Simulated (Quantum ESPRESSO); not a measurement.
# RbFeF3: exchange couplings by hand from total energies

Can a spin model with one coupling foretell the energy of a further order of RbFeF3?

Program: Quantum ESPRESSO 7.5. Level of theory: LDA; plane waves with GBRV 1.5 LDA potentials, no spin-orbit coupling. Results are calculated unless marked as measured.

## 1. Set-up

It takes space group Pm-3m (No. 221, cubic). The conventional cell has a = 4.221 Å, b = 4.221 Å, c = 4.221 Å, α = 90.00°, β = 90.00°, γ = 90.00°. Rb has 12 F at 2.98 Å nearest. Nearest to Fe lie 6 F at 2.11 Å. F has 2 Fe at 2.11 Å and 4 Rb at 2.98 Å nearest. Farther neighbours and most contacts between anions are not listed.

The cell comes from Materials Project 2023-11-01, a database of computed structures, and need not be the stable phase.

## 2. The parallel order

All energies count from this run.

pw.in

```
&CONTROL
  calculation = 'scf'
  prefix = 'pwscf'
  outdir = './tmp'
  pseudo_dir = './pseudo'
  disk_io = 'nowf'
/
&SYSTEM
  ibrav = 0
  celldm(1) = 8
  nat = 5
  ntyp = 3
  ecutwfc = 40
  ecutrho = 280
  nbnd = 34
  occupations = 'smearing'
  smearing = 'fd'
  degauss = 0.00367493
  nspin = 2
  starting_magnetization(1) = 0
  starting_magnetization(2) = 0.25
  starting_magnetization(3) = 0
/
&ELECTRONS
  conv_thr = 1d-08
  electron_maxstep = 150
  mixing_beta = 0.3
/
ATOMIC_SPECIES
Rb     85.4678 rb_lda_v1.uspp.F.UPF
Fe     55.8450 fe_lda_v1.5.uspp.F.UPF
F      18.9984 f_lda_v1.4.uspp.F.UPF
CELL_PARAMETERS alat
   0.9969947006972    0.0000000000000    0.0000000000000
   0.0000000000000    0.9969947006972    0.0000000000000
   0.0000000000000    0.0000000000000    0.9969947006972
ATOMIC_POSITIONS crystal
Rb      0.0000000000    0.0000000000    0.0000000000
Fe      0.5000000000    0.5000000000    0.5000000000
F       0.0000000000    0.5000000000    0.5000000000
F       0.5000000000    0.0000000000    0.5000000000
F       0.5000000000    0.5000000000    0.0000000000
K_POINTS automatic
6 6 6 0 0 0
```

Run with:

```console
$ OMP_NUM_THREADS=1 mpirun -n 4 pw.x -nk 4 -in pw.in > pw.out
```

Log:

```text
Program PWSCF v.7.5 starts
     [... lines left out ...]
     number of atoms/cell      =            5
     [... lines left out ...]
     number of electrons       =        46.00
     number of Kohn-Sham states=           34
     kinetic-energy cutoff     =      40.0000  Ry
     charge density cutoff     =     280.0000  Ry
     scf convergence threshold =      1.0E-08
     [... lines left out ...]
     48 Sym. Ops., with inversion, found
     [... lines left out ...]
     number of k points=    20  Fermi-Dirac smearing, width (Ry)=  0.0037
     [... lines left out ...]
     iteration # 10     ecut=    40.00 Ry     beta= 0.30
     [... lines left out ...]
     Magnetic moment per site  (integrated on atomic sphere of radius R)
     atom   1 (R=0.291)  charge=  7.3180  magn= -0.0017
     atom   2 (R=0.206)  charge= 13.4179  magn=  3.4340
     atom   3 (R=0.206)  charge=  6.6562  magn=  0.0915
     atom   4 (R=0.206)  charge=  6.6562  magn=  0.0915
     atom   5 (R=0.206)  charge=  6.6562  magn=  0.0915
     [... lines left out ...]
     the Fermi energy is     7.4797 ev
!    total energy              =    -449.58336976 Ry
     estimated scf accuracy    <          1.3E-09 Ry
     smearing contrib. (-TS)   =      -0.00272811 Ry
     [... lines left out ...]
     total magnetization       =     4.00 Bohr mag/cell
     absolute magnetization    =     4.02 Bohr mag/cell
     convergence has been achieved in  10 iterations
   JOB DONE.
```

It took 11 s on 4 MPI ranks of Intel Xeon Platinum 8488C (Sapphire Rapids), shared host; peak memory 0.48 GiB; 44 s of CPU time.

Spin moment in the atom's sphere by atom:

```tsv
atom	spin moment in the atom's sphere (μB)
Rb1	0.00
Fe2	3.43
F3	0.09
F4	0.09
F5	0.09
```

This step gave:

```yaml
smearing_term_ts: 0.03712 eV
magnetization: 4 μB
absolute_magnetization: 4.02 μB
final_state: ferromagnetic
```

## 3. The orders used for the fit

The other orders were run with the same settings, on meshes that hold the same points. Free energies are divided by the number of Fe atoms; q is in fractions of the reciprocal vectors of the first run's cell.

```tsv
order	atoms	mesh	free energy (eV)	eV per Fe	largest moment (μB)
F +	5	6×6×6	-6116.8934	-6116.8934	3.43
AF q=(1/2,1/2,1/2) +-	10	3×6×6	-12233.7385	-6116.8692	3.35
```

## 4. Counting neighbours

With E = −Σ J e_i·e_j over ordered pairs of unit vectors, turning a neighbour from parallel to opposed costs 2J a Fe atom. So an order lies 2 Σ n J over the parallel one, n being the opposed neighbours in each shell.

```tsv
shell	distance (Å)	neighbours	opposed in AF q=(1/2,1/2,1/2) +-	opposed in AF q=(0,0,1/2) +-
J1	4.22	6	6	2
J2	5.97	12	0	8
```

Only J1 is kept, as an effective coupling that takes up all reversed shells.

## 5. Solving

```
2 × 6 × J1 = +24.1 meV    (AF q=(1/2,1/2,1/2) +-)
J1 = +2.01 meV
```

## 6. The test

The couplings now give the orders that were left out:

```
2 × 2 × (+2.01) = +8.0 meV    (AF q=(0,0,1/2) +-)
```

The runs themselves:

```tsv
order	atoms	mesh	free energy (eV)	eV per Fe	largest moment (μB)	over the parallel order (meV)	foretold (meV)
AF q=(0,0,1/2) +-	10	6×6×3	-12233.7904	-6116.8952	3.40	-1.9	+8.0
```

## 7. One more shell

One way to take up the miss is the next shell. Both differences then fix both couplings, and no order is left for a test.

```
2 × 6 × J1 = +24.1 meV    (AF q=(1/2,1/2,1/2) +-)
2 × 2 × J1 + 2 × 8 × J2 = -1.9 meV    (AF q=(0,0,1/2) +-)
J1 = +2.01 meV
J2 = -0.62 meV
```

## 8. Outcome

```yaml
effective_j1_fe_fe_at_4p22_a: 2.01 meV
largest_miss_on_the_orders_left_out: 9.9 meV
j1_with_two_shells: 2.01 meV
j2_with_two_shells: -0.62 meV
```

The model misses the order left out by 9.9 meV, 41 % of the largest energy difference, so it fails: these couplings alone don't describe the crystal. With the next shell added the couplings are J1 = +2.01 and J2 = -0.62 meV, untested. The largest moment changes by 2.5 % between the orders. Shells that were dropped are folded into the couplings or show in the miss. The smearing terms TS of the orders run from 37 to 95 meV a seeded atom, so the differences would change at a smaller width: an order with a larger TS is lowered more by the smearing. No Hubbard term acts here. In such compounds local and semilocal functionals without one often delocalise the d electrons, and can shrink or lose moments and miss the size, sign and order of the couplings. The smearing term is large for its width, so states at the Fermi level are partly filled: at this level the cell is a metal or has a gap of a few widths at most.

[Logs and program files are shortened in this print: banners, set-up blocks, solver, clock and traceback lines can be left out without a mark of their own.]

[Logs are printed without paths, hosts, clocks, repeated set-up lines and the standing remarks that a program may print on its own settings, such as how far it seeks lower states.]

[Hosts, paths, dates, database ids (printed as entryN), source tags and the programs' standing remarks are cut or masked in the printed files.]

[Where a cell is said to come from a database of computed structures, the database is the Materials Project.]
